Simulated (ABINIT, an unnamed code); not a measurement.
# Excitons of PbBrCl (P4/nmm): kernels and approximations, part 2 of 3

Aim: the absorption spectrum of PbBrCl (P4/nmm) with electron-hole interaction, and what each part of the kernel does.

ABINIT 10.8.3 and the unnamed code; LDA and many-body steps on it, plane waves. Known limits of the many-body steps: not at the basis limit; exchange with frozen shells missing; no spin-orbit coupling; coarse k mesh; bindings not settled in the k mesh.

So far. Step 5 (Excitons): The lowest state lies at 4.108 eV, 0.709 eV under the direct gap. Step 6 (Triplet (no exchange term)): The lowest triplet lies at 3.984 eV; without spin-orbit coupling triplets are dark, so no spectrum is read.

### Step 7. Beyond Tamm-Dancoff

Level of this step: Bethe-Salpeter equation on LDA with a scissors shift, plane waves, norm-conserving pseudopotentials (ABINIT).

The input, run.abi:

```
acell 3*1.0 Angstrom
rprim 
  4.703055000000 0.000000000000 0.000000000000
  0.000000000000 4.703055000000 0.000000000000
  0.000000000000 0.000000000000 7.902407000000
ntypat 3
znucl 82 35 17
natom 6
typat 1 1 2 2 3 3
xred 
  0.500000000000 0.000000000000 0.766938000000
  0.000000000000 0.500000000000 0.233062000000
  0.000000000000 0.500000000000 0.635174000000
  0.500000000000 0.000000000000 0.364826000000
  0.000000000000 0.000000000000 0.000000000000
  0.500000000000 0.500000000000 0.000000000000
pp_dirpath "pseudos"
pseudos "Pb.upf, Br.upf, Cl.upf"
ecut 24
ngkpt 2 2 1
nshiftk 1
shiftk 0 0 0
kptopt 1
chksymbreak 0
istwfk *1
occopt 1
irdwfk 1
optdriver 99
bs_calctype 1
mbpt_sciss 1.075 eV
bs_loband 17
nband 35
bs_exchange_term 1
bs_coulomb_term 11
bs_coupling 1
bs_algorithm 1
bs_freq_mesh 0 9 0.05 eV
zcut 0.15 eV
ecuteps 3.6
ecutwfn 12
inclvkb 2
irdscr 1
indata_prefix "in"
outdata_prefix "out"
tmpdata_prefix "tmp"
```

Command:

```console
OMP_NUM_THREADS=1 mpirun -n 4 abinit run.abi > log
```

Numbers of over 12 decimals in the logs are rounded to 6 here.

The program printed:

```text
.Version 10.8.3 of ABINIT. v10.8.2 released Aug 2026.

 Symmetries : space group P4/n m m (#129); Bravais tP (primitive tetrag.)
[... echo of the input left out ...]
== DATASET  1 ==================================================================
-   mpi_nproc: 4, omp_nthreads: 1 (-1 if OMP is not activated)

--- !DatasetInfo
iteration_state: {dtset: 1, }
dimensions: {natom: 6, nkpt: 3, mband: 35, nsppol: 1, nspinor: 1, nspden: 1, mpw: 2346, }
cutoff_energies: {ecut:  12.0, pawecutdg:  -1.0, }
electrons: {nelect:   5.60000000E+01, charge:   0.00000000E+00, occopt:   1.00000000E+00, tsmear:   1.00000000E-02, }

 Exciton: Calculation of dielectric properties by solving the Bethe-Salpeter equation
 in frequency domain and reciprocal space on a transitions basis set.
 Based on a program developed by L. Reining, V. Olevano, F. Sottile,
 S. Albrecht, and G. Onida. Incorporated in ABINIT by M. Giantomassi.

.Using double precision arithmetic ; gwpc =  8

[... cell and pseudopotentials left out ...]
--------------------------------------------------------------------------------

 ==== K-mesh for the wavefunctions ====
 Number of points in the irreducible wedge :     3
[... list of points left out ...]
 Together with 16 symmetry operations and time-reversal symmetry
 yields     4 points in the full Brillouin Zone.

 ==== Q-mesh for the screening function ====
 Number of points in the irreducible wedge :     3
[... list of points left out ...]
 Together with 16 symmetry operations and time-reversal symmetry
 yields     4 points in the full Brillouin Zone.

 vcoul_init : cutoff-mode = AUXILIARY_FUNCTION
 q-points for optical limit:   1
     1)      0.000010    0.000020    0.000030
 setmesh: FFT mesh size selected  =    24x   24x   36
[...]
q = (  0.000000  0.000000  2.376722) [r.l.u.]
 q = (  1.414487  0.000000  0.000000) [r.l.u.]
 q = (  0.000000  1.414487  0.000000) [r.l.u.]
 q = (  0.000000  0.000000  2.376722) [r.l.u.]
 Number of electrons calculated from density =   55.8419; Expected =   56.0000
 average of density, n =  0.047342
 r_s =    1.7148
 omega_plasma =   20.9883 [eV]

. Writing resonant excitonic Hamiltonian on file out_BSR; file size=   0.00 [Gb].
. Writing coupling excitonic Hamiltonian on file out_BSC; file size=   0.00 [Gb].
. Direct diagonalization of the full excitonic Hamiltonian, Matrix size= 672
. Using LAPACK sequential version to solve FHv = ev with H positive definite.
 First excitonic eigenvalue:    4.11 [eV].
 Last  excitonic eigenvalue:   12.26 [eV].

 GW  direct gap       4.82  0.00 [eV]
 EXC direct gap       4.11  0.00 [eV]
 EXC binding energy   0.71  0.00 [eV]

 Excitonic eigenvalues up to the GW energy gap [eV]
337 (  4.11  0.00)
338 (  4.11  0.00)
339 (  4.13  0.00)
[...]
395 (  4.81  0.00)
396 (  4.82  0.00)

 Macroscopic dielectric function:
 omega [eV] <KS_RPA_nlf>  <GW_RPA_nlf>  <BSE>
   0.0000   5.7170   0.0000   4.8355   0.0000   5.4943   0.0000
   0.0500   5.7176   0.0034   4.8357   0.0018   5.4948   0.0030
   0.1000   5.7193   0.0067   4.8366   0.0035   5.4963   0.0061
[...]
0.4000   5.7530   0.0273   4.8543   0.0142   5.5267   0.0246
   0.4500   5.7626   0.0309   4.8593   0.0161   5.5353   0.0278

 Writing KS-RPA macroscopic dielectric function without local fields to file: out_RPA_NLF_MDF
 Writing GW-RPA macroscopic dielectric function without local fields to file: out_GW_NLF_MDF
 Writing EXC Macroscopic dielectric function to file: out_EXC_MDF

== END DATASET(S) ==============================================================
================================================================================

 -outvars: echo values of variables after computation  --------
           etotal      0.0000000000E+00
            nband          35
             nkpt           3
          spgroup         129
 [... the other variables as echoed above ...]

 Calculation completed.
```

The job ended (4 MPI ranks of Arm Neoverse V2, shared host).

Numbers from this step:

```yaml
direct_gap_of_the_transition_levels: 4.817 eV
transitions_in_the_window: 336
lowest_state: 4.11 eV
binding_of_the_lowest_state_below_the_direct_gap: 0.7074 eV
coulomb_term_of_one_mesh_cell: 0.7794 eV
```

The binding is 0.91 times the screened Coulomb term of one mesh cell (0.78 eV), so it is not shown settled.

The lowest state lies at 4.110 eV, 0.707 eV under the direct gap.

### Step 8. Dielectric constant by perturbation theory

This step: unnamed code; DFT, LDA, linear response to an electric field, plane waves, PAW.

The response to a uniform field gives ε∞, a yardstick for the screening that GW builds on its mesh.

The input, input.yaml:

```yaml
crystal:
  lattice:
    - [4.703055, 0.0, 0.0]
    - [0.0, 4.703055, 0.0]
    - [0.0, 0.0, 7.902407]
  atoms:
    - { symbol: Pb, position: [0.5, 0.0, 0.766938] }
    - { symbol: Pb, position: [0.0, 0.5, 0.233062] }
    - { symbol: Br, position: [0.0, 0.5, 0.635174] }
    - { symbol: Br, position: [0.5, 0.0, 0.364826] }
    - { symbol: Cl, position: [0.0, 0.0, 0.0] }
    - { symbol: Cl, position: [0.5, 0.5, 0.0] }
kpoints:
  mp_grid: { grid: [6, 6, 4] }
hamiltonian:
  xc: lda
scf:
  occupations: { method: fixed }
dielectric: {}
```

Command:

```console
dft run input.yaml --threads 4 --pin off --max-ram 5529MiB --backend cpu --events-out ev --progress --plain --runs-dir out
```

The program printed:

```text
Engine: dft, aarch64-unknown-linux-gnu
Pseudopotentials: kind: paw
Pseudopotential: Pb, paw, valence charge 14, recommended cutoff 420 eV (normal), Pb.paw
Pseudopotential: Br, paw, valence charge 7, recommended cutoff 420 eV (normal), Br.paw
Pseudopotential: Cl, paw, valence charge 7, recommended cutoff 420 eV (normal), Cl.paw
Functional definition: SPW92
  exchange = slater_x
  correlation = pw_c
[...]
site 2:
[...]
site 3:
[...]
site 4:
[...]
-0.00000    0.00000   -2.18521
    site 5:
        -1.79432    0.00000    0.00000
         0.00000   -1.79432    0.00000
         0.00000    0.00000   -2.18521
  Z* charge neutrality: 4.021e-3 e pre-enforcement
  solved inside a basis spanned on kpoints, on 6×6×4 k-points, its susceptibility summed on 10×10×6: ε∞ is read to err by 1.8e-2, Z* by 1.9e-2 e (field_mesh: kpoints solves on kpoints); Z* is corrected for what the basis lacks
[key lines of the parts left out:]
SCF converged after 9 iterations
Free energy (F): -30686.131193 eV
Fermi energy:    4.027717 eV
```

Run time: 49 s. Hardware: 4 threads; peak memory 1.7 GiB; 3.1 min of CPU time.

The field response gives a mean ε∞ of 6.10, which the model screening below takes as its input.

### Step 9. Model screening

This step: ABINIT 10.8.3; Bethe-Salpeter equation on LDA with a scissors shift, plane waves, norm-conserving pseudopotentials.

run.abi: that of step 7 with these lines changed.

```diff
@@ -31,8 +31,8 @@
 bs_loband 17
-nband 35
+nband 36
 bs_exchange_term 1
-bs_coulomb_term 11
-bs_coupling 1
-bs_algorithm 1
-bs_freq_mesh 0 9 0.05 eV
+bs_coulomb_term 21
+bs_coupling 0
+bs_algorithm 2
+bs_freq_mesh 0 11 0.1 eV
 zcut 0.15 eV
@@ -41,3 +41,6 @@
 inclvkb 2
-irdscr 1
+mdf_epsinf 6.1
+irdden 1
+bs_haydock_niter 300
+bs_haydock_tol -0.02 0
 indata_prefix "in"
```

Command:

```console
OMP_NUM_THREADS=1 mpirun -n 4 abinit run.abi > log
```

The program printed:

```text
.Version 10.8.3 of ABINIT. v10.8.2 released Aug 2026.

 Symmetries : space group P4/n m m (#129); Bravais tP (primitive tetrag.)
[... echo of the input left out ...]
== DATASET  1 ==================================================================
-   mpi_nproc: 4, omp_nthreads: 1 (-1 if OMP is not activated)

--- !DatasetInfo
iteration_state: {dtset: 1, }
dimensions: {natom: 6, nkpt: 3, mband: 36, nsppol: 1, nspinor: 1, nspden: 1, mpw: 2346, }
cutoff_energies: {ecut:  12.0, pawecutdg:  -1.0, }
[...]
0.1000   5.8269   0.0068   4.9331   0.0036   5.5683   0.0057
   0.2000   5.8336   0.0136   4.9366   0.0071   5.5740   0.0114
[...]
0.8000   5.9728   0.0577   5.0090   0.0296   5.6906   0.0482
   0.9000   6.0138   0.0661   5.0300   0.0337   5.7249   0.0550

== END DATASET(S) ==============================================================
================================================================================

 -outvars: echo values of variables after computation  --------
           etotal      0.0000000000E+00
            nband          36
             nkpt           3
          spgroup         129
 [... the other variables as echoed above ...]

 Calculation completed.
```

Numbers from this step:

```
direct gap of the transition levels : 4.817 eV
transitions in the window           : 384
Coulomb term of one mesh cell       : 0.7559 eV
```

Mean over the three Cartesian directions of q; broadening 0.15 eV; transition window only. Limits: finite bands, cutoff and mesh; exchange with frozen shells missing; no spin-orbit coupling; coarse k mesh; exciton not shown settled in the k mesh. The ε₂ by photon energy; read off at these points:

```tsv
photon energy (eV)	BSE	no electron-hole interaction	Kohn-Sham, no shift
0.00	0	0	0
0.30	0.0172	0.0107	0.0204
0.60	0.0352	0.0218	0.0420
0.90	0.055	0.0337	0.0661
1.20	0.0779	0.0469	0.0944
1.50	0.105	0.0620	0.129
1.80	0.140	0.0798	0.175
2.10	0.186	0.102	0.238
2.40	0.250	0.129	0.331
2.70	0.345	0.166	0.481
2.90	0.437	0.197	0.641
3.20	0.659	0.260	1.09
3.50	1.11	0.355	2.40
3.80	2.30	0.509	6.97
4.10	8.04	0.796	20.6
4.40	21.0	1.45	21.8
4.70	25.9	3.93	13.2
5.00	16.7	10.6	7.93
5.30	6.63	25.9	10.1
5.60	7.91	18.4	6.49
5.90	5.71	8.32	3.29
6.20	2.58	10.4	2.30
6.50	1.46	8.39	1.46
6.80	1.39	4.82	2.37
7.10	1.43	2.68	2.54
7.40	1.97	1.80	2.88
7.70	1.91	1.79	1.24
8.00	1.41	2.34	0.858
8.20	1.10	2.51	0.932
8.50	0.899	2.77	0.728
8.80	0.672	1.19	2.39
9.10	1.44	0.884	2.53
9.40	2.81	0.704	1.39
9.70	1.80	1.03	0.417
10.00	1.02	3.70	0.252
10.30	0.384	2.04	0.288
10.60	0.406	0.776	0.867
10.90	0.728	0.317	0.537
```

### Step 10. Empty states on the mesh, 4×4×2 mesh, 46 bands

This step: DFT, LDA, plane waves, norm-conserving pseudopotentials.

run.abi: that of step 9 with these lines changed.

```diff
@@ -19,28 +19,15 @@
 ecut 24
-ngkpt 2 2 1
+ngkpt 4 4 2
 nshiftk 1
-shiftk 0 0 0
-kptopt 1
+shiftk 0.11 0.21 0.31
+kptopt 3
 chksymbreak 0
+iscf -2
+irdden 1
 istwfk *1
-occopt 1
-irdwfk 1
-optdriver 99
-bs_calctype 1
-mbpt_sciss 1.075 eV
-bs_loband 17
-nband 36
-bs_exchange_term 1
-bs_coulomb_term 21
-bs_coupling 0
-bs_algorithm 2
-bs_freq_mesh 0 11 0.1 eV
-zcut 0.15 eV
-ecuteps 3.6
-ecutwfn 12
-inclvkb 2
-mdf_epsinf 6.1
-irdden 1
-bs_haydock_niter 300
-bs_haydock_tol -0.02 0
+nband 46
+nbdbuf 4
+tolwfr 1e-09
+nstep 60
+prtvol 0
 indata_prefix "in"
```

The program printed:

```text
.Version 10.8.3 of ABINIT. v10.8.2 released Aug 2026.

 Symmetries : space group P4/n m m (#129); Bravais tP (primitive tetrag.)
[... echo of the input left out ...]
== DATASET  1 ==================================================================
-   mpi_nproc: 4, omp_nthreads: 1 (-1 if OMP is not activated)

--- !DatasetInfo
iteration_state: {dtset: 1, }
dimensions: {natom: 6, nkpt: 32, mband: 46, nsppol: 1, nspinor: 1, nspden: 1, mpw: 6644, }
cutoff_energies: {ecut:  24.0, pawecutdg:  -1.0, }
[...]
0.02188    0.02837    0.02989    0.03273    0.17911    0.19113    0.19289    0.19462
   0.23860    0.24020    0.28487    0.35442    0.37086    0.37549    0.37696    0.40754
   0.41708    0.41984    0.43881    0.44337    0.49110    0.49924
 prteigrs : prtvol=0 or 1, do not print more k-points.

== END DATASET(S) ==============================================================
================================================================================

 -outvars: echo values of variables after computation  --------
            nband          46
             nkpt          32
          spgroup         129
 [... the other variables as echoed above ...]

 Calculation completed.
```

This step gave:

* gap: 3.092 eV
* k of the valence top: 0.2775, -0.4475, 0.155
* k of the conduction bottom: 0.2775, 0.3025, -0.345
* least direct gap: 3.142 eV
* k points computed: 32
* lowest point of the top converged band, above the valence top: 10.20 eV

On this mesh the gap is 3.092 eV.

### Step 11. Denser, shifted k mesh (4×4×2)

This step: Bethe-Salpeter equation on LDA with a scissors shift, plane waves, norm-conserving pseudopotentials.

run.abi: that of step 10 with these lines changed.

```diff
@@ -24,10 +24,23 @@
 chksymbreak 0
-iscf -2
+istwfk *1
+occopt 1
+irdwfk 1
+optdriver 99
+bs_calctype 1
+mbpt_sciss 1.075 eV
+bs_loband 17
+nband 35
+bs_exchange_term 1
+bs_coulomb_term 21
+bs_coupling 0
+bs_algorithm 2
+bs_freq_mesh 0 10 0.1 eV
+zcut 0.15 eV
+ecuteps 3
+ecutwfn 12
+inclvkb 2
+mdf_epsinf 6.1
 irdden 1
-istwfk *1
-nband 46
-nbdbuf 4
-tolwfr 1e-09
-nstep 60
-prtvol 0
+bs_haydock_niter 300
+bs_haydock_tol -0.02 0
 indata_prefix "in"
```

The program printed:

```text
.Version 10.8.3 of ABINIT. v10.8.2 released Aug 2026.

 Symmetries : space group P4/n m m (#129); Bravais tP (primitive tetrag.)
[... echo of the input left out ...]
== DATASET  1 ==================================================================
-   mpi_nproc: 4, omp_nthreads: 1 (-1 if OMP is not activated)

--- !DatasetInfo
iteration_state: {dtset: 1, }
dimensions: {natom: 6, nkpt: 32, mband: 35, nsppol: 1, nspinor: 1, nspden: 1, mpw: 2359, }
cutoff_energies: {ecut:  12.0, pawecutdg:  -1.0, }
[...]
0.1000   5.4730   0.0071   4.6112   0.0035   5.1602   0.0055
   0.2000   5.4801   0.0142   4.6147   0.0071   5.1657   0.0110
[...]
0.8000   5.6265   0.0612   4.6871   0.0297   5.2788   0.0468
   0.9000   5.6701   0.0704   4.7082   0.0339   5.3121   0.0536

== END DATASET(S) ==============================================================
================================================================================

 -outvars: echo values of variables after computation  --------
           etotal      0.0000000000E+00
            nband          35
             nkpt          32
          spgroup         129
 [... the other variables as echoed above ...]

 Calculation completed.
```

Numbers from this step:

| Quantity | Value |
| --- | --- |
| direct gap of the transition levels | 4.218 eV |
| transitions in the window | 2688 |
| Coulomb term of one mesh cell | 0.3780 eV |

The ε₂ has structure finer than the step of the table below, so its rows give means over 0.25 eV, whole bins alone (the curve runs from 0 to 10 eV). Peaks (eV: height): BSE 4.100: 16.0, 5.300: 11.4; no electron-hole interaction 4.800: 10.6, 6.100: 11.3; Kohn-Sham, no shift 3.700: 10.5, 5.000: 11.2.

Mean over the three Cartesian directions of q; broadening 0.15 eV; transition window only. Limits: finite bands, cutoff and mesh; exchange with frozen shells missing; no spin-orbit coupling; coarse k mesh; exciton not shown settled in the k mesh. Table of ε₂ by photon energy; means over each step:

```tsv
photon energy (eV)	BSE	no electron-hole interaction	Kohn-Sham, no shift
0.25	0.0138	0.00892	0.0178
0.50	0.0282	0.0181	0.0365
0.75	0.0437	0.0278	0.0570
1.00	0.0610	0.0383	0.0805
1.25	0.0809	0.0500	0.109
1.50	0.105	0.0634	0.144
1.75	0.134	0.0791	0.192
2.00	0.173	0.0982	0.259
2.25	0.225	0.122	0.361
2.50	0.299	0.153	0.537
2.75	0.411	0.193	0.906
3.00	0.602	0.252	2.03
3.25	0.972	0.339	5.43
3.50	1.93	0.485	9.27
3.75	5.58	0.770	10.1
4.00	13.8	1.55	9.07
4.25	13.2	4.10	8.81
4.50	10.0	8.48	9.22
4.75	9.22	10.2	10.5
5.00	10.2	9.38	11.0
5.25	11.1	8.83	9.52
5.50	10.4	8.98	7.47
5.75	7.88	10.2	5.87
6.00	5.64	11.0	4.38
6.25	4.09	10.2	3.46
6.50	3.06	8.01	2.81
6.75	2.30	6.33	2.17
7.00	1.99	4.82	1.87
7.25	1.55	3.66	1.60
7.50	1.22	3.02	1.32
7.75	1.05	2.34	1.16
8.00	0.947	1.92	1.22
8.25	0.921	1.70	1.23
8.50	0.912	1.38	1.25
8.75	1.07	1.21	1.33
9.00	1.05	1.17	1.17
9.25	1.11	1.25	0.820
9.50	1.40	1.23	0.556
9.75	1.37	1.32	0.367
```

### Step 12. Empty states on the mesh, 4×4×2 mesh, 46 bands

This step: DFT, LDA, plane waves, norm-conserving pseudopotentials.

run.abi: that of step 11 with these lines changed.

```diff
@@ -24,23 +24,10 @@
 chksymbreak 0
+iscf -2
+irdden 1
 istwfk *1
-occopt 1
-irdwfk 1
-optdriver 99
-bs_calctype 1
-mbpt_sciss 1.075 eV
-bs_loband 17
-nband 35
-bs_exchange_term 1
-bs_coulomb_term 21
-bs_coupling 0
-bs_algorithm 2
-bs_freq_mesh 0 10 0.1 eV
-zcut 0.15 eV
-ecuteps 3
-ecutwfn 12
-inclvkb 2
-mdf_epsinf 6.1
-irdden 1
-bs_haydock_niter 300
-bs_haydock_tol -0.02 0
+nband 46
+nbdbuf 4
+tolwfr 1e-09
+nstep 60
+prtvol 0
 indata_prefix "in"
```

The program printed:

```text
.Version 10.8.3 of ABINIT. v10.8.2 released Aug 2026.

 Symmetries : space group P4/n m m (#129); Bravais tP (primitive tetrag.)
[... echo of the input left out ...]
== DATASET  1 ==================================================================
-   mpi_nproc: 4, omp_nthreads: 1 (-1 if OMP is not activated)

--- !DatasetInfo
iteration_state: {dtset: 1, }
dimensions: {natom: 6, nkpt: 32, mband: 46, nsppol: 1, nspinor: 1, nspden: 1, mpw: 6644, }
cutoff_energies: {ecut:  24.0, pawecutdg:  -1.0, }
[...]
0.02188    0.02837    0.02989    0.03273    0.17911    0.19113    0.19289    0.19462
   0.23860    0.24020    0.28487    0.35442    0.37086    0.37549    0.37696    0.40754
   0.41708    0.41984    0.43881    0.44337    0.49110    0.49924
 prteigrs : prtvol=0 or 1, do not print more k-points.

== END DATASET(S) ==============================================================
================================================================================

 -outvars: echo values of variables after computation  --------
            nband          46
             nkpt          32
          spgroup         129
 [... the other variables as echoed above ...]

 Calculation completed.
```

This step gave:

| Property | Result |
| --- | --- |
| gap | 3.092 eV |
| k of the valence top | 0.2775, -0.4475, 0.155 |
| k of the conduction bottom | 0.2775, 0.3025, -0.345 |
| least direct gap | 3.142 eV |
| k points computed | 32 |
| lowest point of the top converged band, above the valence top | 10.20 eV |

On this mesh the gap is 3.092 eV.

[end of part 2 of 3]

[Paths, hosts, dates, memory and timing lines, banners, echoed tables and standing remarks are left out of the program output.]

[Logs are printed without paths, hosts, clocks, repeated set-up lines and the standing remarks that a program may print on its own settings, such as how far it seeks lower states.]

[Runs of the session that timed out or met a known fault of the program may be left out.]

[Hosts, paths, dates, database ids (printed as entryN), source tags and the programs' standing remarks are cut or masked in the printed files.]

[G0W0 gaps are taken among the corrected bands and points alone; a level outside them can change the order at an edge.]

[Where the unnamed code stands beside ABINIT at settings called matched, ABINIT's density can come from a denser mesh and the files from another edition; pairs whose starting gaps differed by over 0.03 eV were left out, so agreement reads better than it is.]
